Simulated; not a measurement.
## Band extrema and thermoelectric coefficients of MgO

How do electrons and holes move in MgO? Find the band edges, their curvature and the transport coefficients against doping.

Program: an electronic-structure code. Level of theory: DFT PBEsol, scalar-relativistic, plane waves, PAW. Results are calculated unless marked as measured.

## (1) The starting structure

The structure is hexagonal, space group P-6m2 (No. 187). The conventional cell has a = 2.938 Å, b = 2.938 Å, c = 2.680 Å, α = 90.00°, β = 90.00°, γ = 120.00°. Nearest to Mg lie 6 O at 2.16 Å. Nearest to O lie 6 Mg at 2.16 Å. Farther neighbours and most contacts between anions are not listed.

As a file:

```cif
data_structure
_symmetry_space_group_name_H-M 'P-6m2'
_symmetry_Int_Tables_number 187
_cell_length_a 2.9380
_cell_length_b 2.9380
_cell_length_c 2.6797
_cell_angle_alpha 90.000
_cell_angle_beta 90.000
_cell_angle_gamma 120.000
_cell_volume 20.03
loop_
_atom_site_label
_atom_site_type_symbol
_atom_site_symmetry_multiplicity
_atom_site_Wyckoff_symbol
_atom_site_fract_x
_atom_site_fract_y
_atom_site_fract_z
_atom_site_occupancy
Mg1 Mg 1 a 0.00000 0.00000 0.00000 1
O1 O 1 d 0.33333 0.66667 0.50000 1
```

## (2) A first look on a coarse mesh

A coarse mesh with broad smearing shows cheaply whether there is a gap and how far the cell is from rest. The later settings follow from it.

Input file input.yaml:

```yaml
crystal:
  lattice:
    - [2.938021, 0.0, 0.0]
    - [-1.46901, 2.544401, 0.0]
    - [0.0, 0.0, 2.67968]
  atoms:
    - { symbol: Mg, position: [0.0, 0.0, 0.0] }
    - { symbol: O, position: [0.333333, 0.666667, 0.5] }
kpoints:
  mp_grid: { grid: [9, 9, 6] }
hamiltonian:
  xc: pbesol
scf:
  occupations: { method: gaussian, width: 0.1 }
output:
  forces: true
  stress: true
  eigenvalues: true
```

Launch:

```
dft run input.yaml --threads 16 --pin off --max-ram 61440MiB --backend cuda --events-out ev --progress --plain --runs-dir out --max-vram 78GiB
```

Numbers of over 12 decimals in the logs are rounded to 6 here.

Log:

```text
Warning: the atoms were moved onto the symmetric positions of the space group found under crystal.symmetry.tolerance 1.0e-5 (fractional; no operation is sought that the atoms, as they stand in a round, miss by more than twice it, and no atom is moved by as much as it), and the run uses the moved positions. Before a round's move an operation carried an atom to 1.47e-6 Å from where it should land, the largest such dist [...]
Engine: dft, aarch64-unknown-linux-gnu
Pseudopotentials: kind: paw
Pseudopotential: Mg, paw, valence charge 10, recommended cutoff 420 eV (normal), Mg.paw
Pseudopotential: O, paw, valence charge 6, recommended cutoff 420 eV (normal), O.paw
Functional definition: PBEsol
  exchange = pbesol_x
  correlation = pbesol_c
device memory: the entry about to start is reckoned to put 1.0 GiB on a device that reports 182.5 GiB free (of which the cap on the GPU budget leaves the run 78.0 GiB)
GPU FFT provider: cuFFT
GPU libraries: cuBLAS 13.8.1, cuFFT 12.4.0, cuSOLVER 12.3.2
GPU matrix products: emulated (plane waves: as basis.precision tells), large ones in fixed point in workspaces of 1.00 GiB
Crystal: 2 atoms, lattice volume = 20.032 Å³
Basis set: ecut = 420 eV, 393 PW (Γ), exchange–correlation on 40×40×36 points (8 copies of the dense FFT grid, shifted against one another)
Bands: 12, of which v1, the nominal top of the filled ones, is band 8 counted from 1 (7 counted from 0)
Symmetry: 12 space group operations
Space group: P-6m2 (ITA 187), of the structure as read, at distance tolerance 2.7e-5 Å
k-points: 48 of 486 (time reversal used)
Non-local potential: Mg, projectors of the file, l = 0: 3, l = 1: 2, l = 2: 1
Non-local potential: O, projectors of the file, l = 0: 2, l = 1: 2, l = 2: 1
PAW form: soft (Blöchl's): semilocal exchange-correlation on the pseudo side does not see the compensation charge
PAW frozen core: Mg, regenerated for the run's functional, and the local potential with it (the file was generated under x = pbe(κ = 0.804, μ = 0.219515), c = pbe(β = 0.066725))
PAW frozen core: O, regenerated for the run's functional, and the local potential with it (the file was generated under x = pbe(κ = 0.804, μ = 0.219515), c = pbe(β = 0.066725))
PAW one-centre angular grid: Mg, 110 points (default); XC on 64 Gauss nodes
PAW one-centre angular grid: O, 110 points (default); XC on 64 Gauss nodes
Initial density: superposition of atomic densities (neutral atoms: chi_scale 0, normalization atom), corrected by the library's trained network
Initial wavefunctions: pseudopotential atomic-orbital guess
GPU buffer pool allocated for 7200 grid points (all kernels)
GPU transforms: local potential and band sums: pruned to the plane-wave sphere, on 20×20×18
Functional: x = pbesol(κ = 0.804, μ = 0.123457), c = pbesol(β = 0.046)
SCF iter   1: F=—  HF=-2475.191045 eV  |F-HF|=—  |Δ(HF+E_count)|=         —  Δρ=1.54e-2  dr2=4.02e-2  ethr=1.77e-3  ⟨swp⟩=5.0  Hψ=3261  notcnv=0
preconditioner: auto → none  [insulator: Δε(μ)=2.752 eV  Ē_g=17.400 eV  σ=0.100 eV  W_gap=1.00  n_scr=8 (ndim 8)  ℏωp=23.5 eV  f_vac=0.000  D(μ)=0.00/eV (n_scr^D=0)  ε∞_Penn≈2.8]
SCF iter   2: F=—  HF=-2475.181182 eV  |F-HF|=—  |Δ(HF+E_count)|=   9.86e-3  Δρ=4.42e-3  dr2=4.17e-3  ethr=2.51e-4  ⟨swp⟩=1.9  Hψ=1039  notcnv=0
SCF iter   3: F=—  HF=-2475.180205 eV  |F-HF|=—  |Δ(HF+E_count)|=   9.77e-4  Δρ=6.85e-4  dr2=6.20e-5  ethr=2.61e-5  ⟨swp⟩=2.0  Hψ=692  notcnv=0
SCF iter   4: F=—  HF=-2475.180210 eV  |F-HF|=—  |Δ(HF+E_count)|=   5.41e-6  Δρ=5.43e-5  dr2=3.09e-7  ethr=3.87e-7  ⟨swp⟩=2.1  Hψ=711  notcnv=0
iter 5 did not close the SCF: its close was put off for the readings that it lacked (scf_convergence_deferred on its scf_iter line)
SCF iter   5: F=-2475.180210 eV  HF=-2475.180210 eV  |F-HF|=1.97e-9  |Δ(HF+E_count)|=   6.96e-8  Δρ=5.43e-6  dr2=1.75e-9  ethr=1.93e-9  ⟨swp⟩=2.0  Hψ=959  notcnv=0
SCF iter   6: F=-2475.180210 eV  HF=-2475.180210 eV  |F-HF|=3.23e-11  |Δ(HF+E_count)|=  3.89e-10  Δρ=1.27e-6  dr2=1.16e-10  ethr=1.09e-11  ⟨swp⟩=2.2  Hψ=2611  notcnv=0
SCF 1 converged in 6 iterations: F = -2475.180210 eV  dr2 = 1.16e-10
  greatest PAW one-centre occupation: 1.000 electrons in one spin orbital (limit 2), on the Mg atom at site 0 (counted from 0), in its partial waves of l = 0
SCF converged after 6 iterations
Free energy (F): -2475.180210 eV
Harris-Foulkes:  -2475.180210 eV  (|F-HF|=3.23e-11)
Internal energy: -2475.180210 eV  (E = F + TS)
E sigma→0 (E₀):  -2475.180210 eV
Fermi energy:    9.262903 eV
--- Per-component energies (eV) ---
  E_band       = -305.817938
  E_kinetic    = 253.501203
  E_local      = -1658.196131  (includes V_loc(G=0)·N_el)
  E_nonlocal   = 143.777296
  E_hartree    = 574.937566
  E_xc         = -103.391488
  E_vxc        = -133.192754  (∫ρ·V_xc dr)
  E_paw        = -433.129443  (= ΣΔE_a)
  E_vpaw       = -61.585361  (= ΣTr[D̂ρ^β])
  E_aug_tail   = 0.002428  (compensation charges beyond the density's cutoff)
  E_ewald      = -1252.775792
  E_core_change = 0.094150  (= ΣΔE_core)
  E_smearing   = -0.000000  (= −TS)
  E_closure    = 0.000000  (closes the sum)
  Σ components = -2475.180210   (vs F -2475.180210, Δ=0.00e0)
--- Forces (eV/Å), atoms counted from 1 ---
  atom   1  Mg    -0.00000000    -0.00000000     0.00000000
  atom   2  O      0.00000000     0.00000000     0.00000000
  max |Σ_I F_I| component: 3.70e-17 eV/Å
--- Stress (GPa, compression-positive) ---
       -3.821629       0.000000       0.000000
        0.000000      -3.821629       0.000000
        0.000000       0.000000      -3.971970
  P = ⅓ Tr σ = -3.8717 GPa (-38.717 kbar)
--- Band table (eV; the first three rows and the last of 48) ---
  k-point 0: bands = [... 4 lower, -9.5647, 7.1945, 7.1945, 7.3961, 10.7224, 19.5260, 23.2707, 23.2707]
  k-point 1: bands = [... 4 lower, -9.3170, 5.6721, 7.3156, 7.3156, 12.0405, 19.6416, 23.6262, 23.6262]
  k-point 2: bands = [... 4 lower, -8.7597, 3.3743, 7.5702, 7.5702, 14.0455, 18.5769, 24.5881, 24.5881]
  k-point 47: bands = [... 4 lower, -7.6433, 4.2678, 5.2890, 5.3072, 14.0216, 18.2288, 21.1193, 22.3815]
```

Elapsed: 1.1 s, on 1 × NVIDIA GB200 with 16 threads of Arm Neoverse V2, shared host; peak memory 1 GiB.

A gap read on the k-mesh alone can miss the band edges.

This step gave:

```
free energy                         : -2475.1802 eV
pressure                            : -3.872 GPa
energy per atom                     : -1237.5901 eV
volume per atom                     : 10.02 Å³/atom
VBM k                               : 0.3333, 0.3333, 0
CBM k                               : 0, 0, 0
gap on the ground-state mesh        : 2.921 eV
direct gap on the ground-state mesh : 3.326 eV
```

The cell starts stretched (-3.9 GPa), and the mesh shows a gap of 2.92 eV.

## (3) Relaxation

Band edges move by tens of meV for each per cent of volume, so cell and ions are relaxed before anything is read from the bands.

input.yaml, the sections that differ from step 2:

```yaml
kpoints:
  mp_grid: { grid: [9, 9, 8] }
scf:
  occupations: { method: gaussian, width: 0.02 }
relax:
  adjacent_minimum: "off"
  f_tol: 0.005
  max_steps: 80
  cell: { stress_tol: 0.05 }
# crystal, hamiltonian, output: as in step 2
```

Log:

```text
[...]
Crystal: 2 atoms, lattice volume = 20.032 Å³
Basis set: ecut = 420 eV, 393 PW (Γ), exchange–correlation on 40×40×36 points (8 copies of the dense FFT grid, shifted against one another)
Bands: 12, of which v1, the nominal top of the filled ones, is band 8 counted from 1 (7 counted from 0)
Symmetry: 12 space group operations
[...]
k-points: 60 of 648 (time reversal used)
[...]
SCF 1 converged in 6 iterations: F = -2475.180847 eV  dr2 = 1.31e-10
[...]
SCF 2 converged in 6 iterations: F = -2475.186516 eV  dr2 = 5.13e-13
[...]
SCF 3 converged in 6 iterations: F = -2475.189562 eV  dr2 = 1.06e-12
[...]
SCF 4 converged in 6 iterations: F = -2475.189582 eV  dr2 = 6.68e-14
[...]
SCF 5 converged in 6 iterations: F = -2475.189572 eV  dr2 = 9.11e-16
[...]
SCF 6 converged in 6 iterations: F = -2475.187772 eV  dr2 = 4.83e-15
[...]
SCF iter   6: F=-2475.187879 eV  HF=-2475.187879 eV  |F-HF|=0.00e0  |Δ(HF+E_count)|=  1.36e-12  Δρ=1.18e-8  dr2=9.00e-15  ethr=1.00e-12  ⟨swp⟩=1.1  Hψ=1687  notcnv=0
SCF 7 converged in 6 iterations: F = -2475.187879 eV  dr2 = 9.00e-15
relax step   7: F+E_penalty+E_count = -2475.18787921 eV  Δ(F+E_penalty+E_count) = -1.069e-4 eV  max|allowed force component| = 1.908e-17 eV/Å  Δτ_max = 0.0000 Å  P = -0.002 GPa  Ω = 19.473 Å³  energy of the carried Pulay correction = +9.335e-5 eV  (6 SCF iters, dr2 threshold 8.64e-8 eV, accepted)
[...]
iter 1 solved again at ethr=3.82e-8 eV; its pass at ethr=3.10e-3 eV (dr2=6.11e-6 eV) is discarded
[...]
SCF iter   8: F=-2475.187791 eV  HF=-2475.187791 eV  |F-HF|=0.00e0  |Δ(HF+E_count)|=  4.55e-13  Δρ=6.11e-11  dr2=3.26e-19  ethr=1.00e-12  ⟨swp⟩=1.9  Hψ=1747  notcnv=0
SCF 8 converged in 8 iterations: F = -2475.187791 eV  dr2 = 3.26e-19
relax step   8: F+E_penalty+E_count = -2475.18779080 eV  Δ(F+E_penalty+E_count) = +8.840e-5 eV  max|allowed force component| = 1.156e-18 eV/Å  Δτ_max = 0.0000 Å  P = -0.007 GPa  Ω = 19.473 Å³  stress off target by 7.01e-3 GPa  SCF on the basis re-selected at this cell (its energy is not comparable with the rows above)  (8 SCF iters)
basis re-selected at this cell: Δ(F+E_penalty+E_count) = +8.840e-5 eV, ΔP = -0.005 GPa vs the last step (what re-selecting the basis moved, of the pressure what is left beyond the Pulay correction that the steps carried, after the strain that the cell walked since its last selection, with what the two solves' SCF thresholds leave and, on support functions, any second-order correction that the steps lacked; it is no m [...]
SCF converged after 8 iterations
Free energy (F): -2475.187791 eV
[...]
Internal energy: -2475.187791 eV  (E = F + TS)
E sigma→0 (E₀):  -2475.187791 eV
Fermi energy:    9.708209 eV
[...]
--- Stress (GPa, compression-positive) ---
       -0.007008       0.000000       0.000000
        0.000000      -0.007008       0.000000
        0.000000       0.000000      -0.006157
  P = ⅓ Tr σ = -0.0067 GPa (-0.067 kbar)
--- Band table (eV; the first three rows and the last of 60) ---
  k-point 0: bands = [... 4 lower, -9.3668, 7.5293, 7.5293, 7.7233, 11.2789, 19.9589, 23.8756, 23.8756]
  k-point 1: bands = [... 4 lower, -9.2170, 6.6007, 7.6016, 7.6016, 12.1326, 20.1189, 24.0725, 24.0725]
  k-point 2: bands = [... 4 lower, -8.8267, 4.7050, 7.7814, 7.7814, 13.5791, 19.8743, 24.6377, 24.6377]
  k-point 59: bands = [... 4 lower, -7.3408, 4.5142, 5.5552, 5.5691, 14.4304, 18.8570, 21.7944, 22.9688]
--- Relaxed structure (6 steps of the walk, 6 accepted, 2 SCFs on fresh bases) ---
  F+E_penalty+E_count = -2475.18779080 eV   max|allowed force component| = 1.156e-18 eV/Å   (the final SCF, on the basis selected at the relaxed cell)
  cell:  # Å, volume = 19.4727 Å³
    - [2.908939, -2.858176438445064e-7, 0.0]
    - [-1.454469, 2.519215, 0.0]
    - [0.0, 0.0, 2.657208]
  atoms:
    - { symbol: Mg, position: [-1.8503699430566208e-17, -1.850372590034581e-17, 0.0] }
    - { symbol: O, position: [0.333333, 0.666667, 0.5] }
```

Wall time 3.9 s (1 × NVIDIA GB200 with 16 threads); peak memory 0.98 GiB; 7.8 s of CPU time.

Relaxation path:

| step | energy less that of the first step (eV) | largest force component (eV/Å) | pressure (GPa) | volume (Å³) |
| --- | --- | --- | --- | --- |
| 1 | 0.0000 | 0.0000 | -3.87 | 20.03 |
| 2 | -0.0057 | 0.0000 | -2.10 | 19.77 |
| 3 | -0.0087 | 0.0000 | 0.30 | 19.46 |
| 4 | -0.0087 | 0.0000 | 0.02 | 19.49 |
| 5 | -0.0087 | 0.0000 | 0.00 | 19.50 |
| 6 | -0.0069 | 0.0000 | -0.18 | 19.50 |
| 7 | -0.0070 | 0.0000 | 0.00 | 19.47 |
| 8* | -0.0069 | 0.0000 | -0.01 | 19.47 |

Relaxation steps marked * repeat the geometry before them on a plane-wave basis chosen anew for their cell, so energy and pressure can jump there. The log counts 2 steps on a newly chosen plane-wave basis, not all of them marked here; energy and pressure can jump at such steps.

The run keeps the 12 symmetry operations that it works with, so distortions that break them were not tested.

```
conventional cell, symmetrised  before  after  change
                         a (Å)   2.938  2.909  -1.0 %
                         b (Å)   2.938  2.909  -1.0 %
                         c (Å)   2.680  2.657  -0.8 %
              volume (Å³/atom)   10.02   9.74  -2.8 %
```

The relaxed structure:

```xyz
2
Lattice="2.9089 0.0000 0.0000 -1.4545 2.5192 0.0000 0.0000 0.0000 2.6572" Properties=species:S:1:pos:R:3 pbc="T T T"
Mg    0.0000    0.0000    0.0000
O     0.0000    1.6795    1.3286
```

Numbers from this step:

```yaml
free_energy: -2475.1878 eV
pressure: -0.006724 GPa
energy_per_atom: -1237.5939 eV
volume_per_atom: 9.736 Å³/atom
gap_on_the_ground_state_mesh: 3.141 eV
direct_gap_on_the_ground_state_mesh: 3.556 eV
```

The relaxation ends with a pressure of -0.01 GPa.

## (4) Tighter thresholds

The runs that follow take small differences, which need a base closer to rest than an ordinary relaxation gives.

input.yaml, the sections that differ from step 3:

```yaml
crystal:
  lattice:
    - [2.9089386924, -2.858e-07, 0.0]
    - [-1.4544690987, 2.5192149486, 0.0]
    - [0.0, 0.0, 2.6572080746]
  atoms:
    - { symbol: Mg, position: [0.0, 0.0, 0.0] }
    - { symbol: O, position: [0.3333333333, 0.6666666667, 0.5] }
scf:
  occupations: { method: fixed }
relax:
  adjacent_minimum: "off"
  f_tol: 0.001
  max_steps: 60
  cell: { stress_tol: 0.01 }
# kpoints, hamiltonian, output: as in step 3
```

Log:

```text
[...]
GPU FFT provider: cuFFT
GPU libraries: cuBLAS 13.8.1, cuFFT 12.4.0, cuSOLVER 12.3.2
[...]
Crystal: 2 atoms, lattice volume = 19.473 Å³
Basis set: ecut = 420 eV, 393 PW (Γ), exchange–correlation on 40×40×36 points (8 copies of the dense FFT grid, shifted against one another)
[...]
k-point 59: bands = [... 4 lower, -7.3408, 4.5142, 5.5552, 5.5691, 14.4304, 18.8570, 21.7944, 22.9688]
--- Relaxed structure (1 steps of the walk, 1 accepted, 1 SCFs on fresh bases) ---
[...]
cell:  # Å, volume = 19.4727 Å³
    - [2.908939, -2.8579419154923647e-7, 0.0]
    - [-1.454469, 2.519215, 0.0]
    - [0.0, 0.0, 2.6572080746]
  atoms:
    - { symbol: Mg, position: [0.0, -3.7007434155248937e-17, 0.0] }
    - { symbol: O, position: [0.333333, 0.666667, 0.500000] }
[key lines of the parts left out:]
SCF converged after 5 iterations
Free energy (F): -2475.187791 eV
Fermi energy:    8.137430 eV
P = ⅓ Tr σ = -0.0067 GPa (-0.067 kbar)
```

Elapsed: 2 s, on 1 × NVIDIA GB200 with 16 threads; peak memory 0.98 GiB.

Little changed from the start: no atom moved by 0.005 Å and no cell edge by 0.1 %.

Numbers from this step:

```
pressure : -0.006727 GPa
```

(Continued in part 2 of 2.)

[Launcher and loader lines and one remark on files are left out of these logs.]

[Logs are printed without paths, hosts, clocks, repeated set-up lines and the standing remarks that a program may print on its own settings, such as how far it seeks lower states.]

[Hosts, paths, dates, database ids (printed as entryN), source tags and the programs' standing remarks are cut or masked in the printed files.]
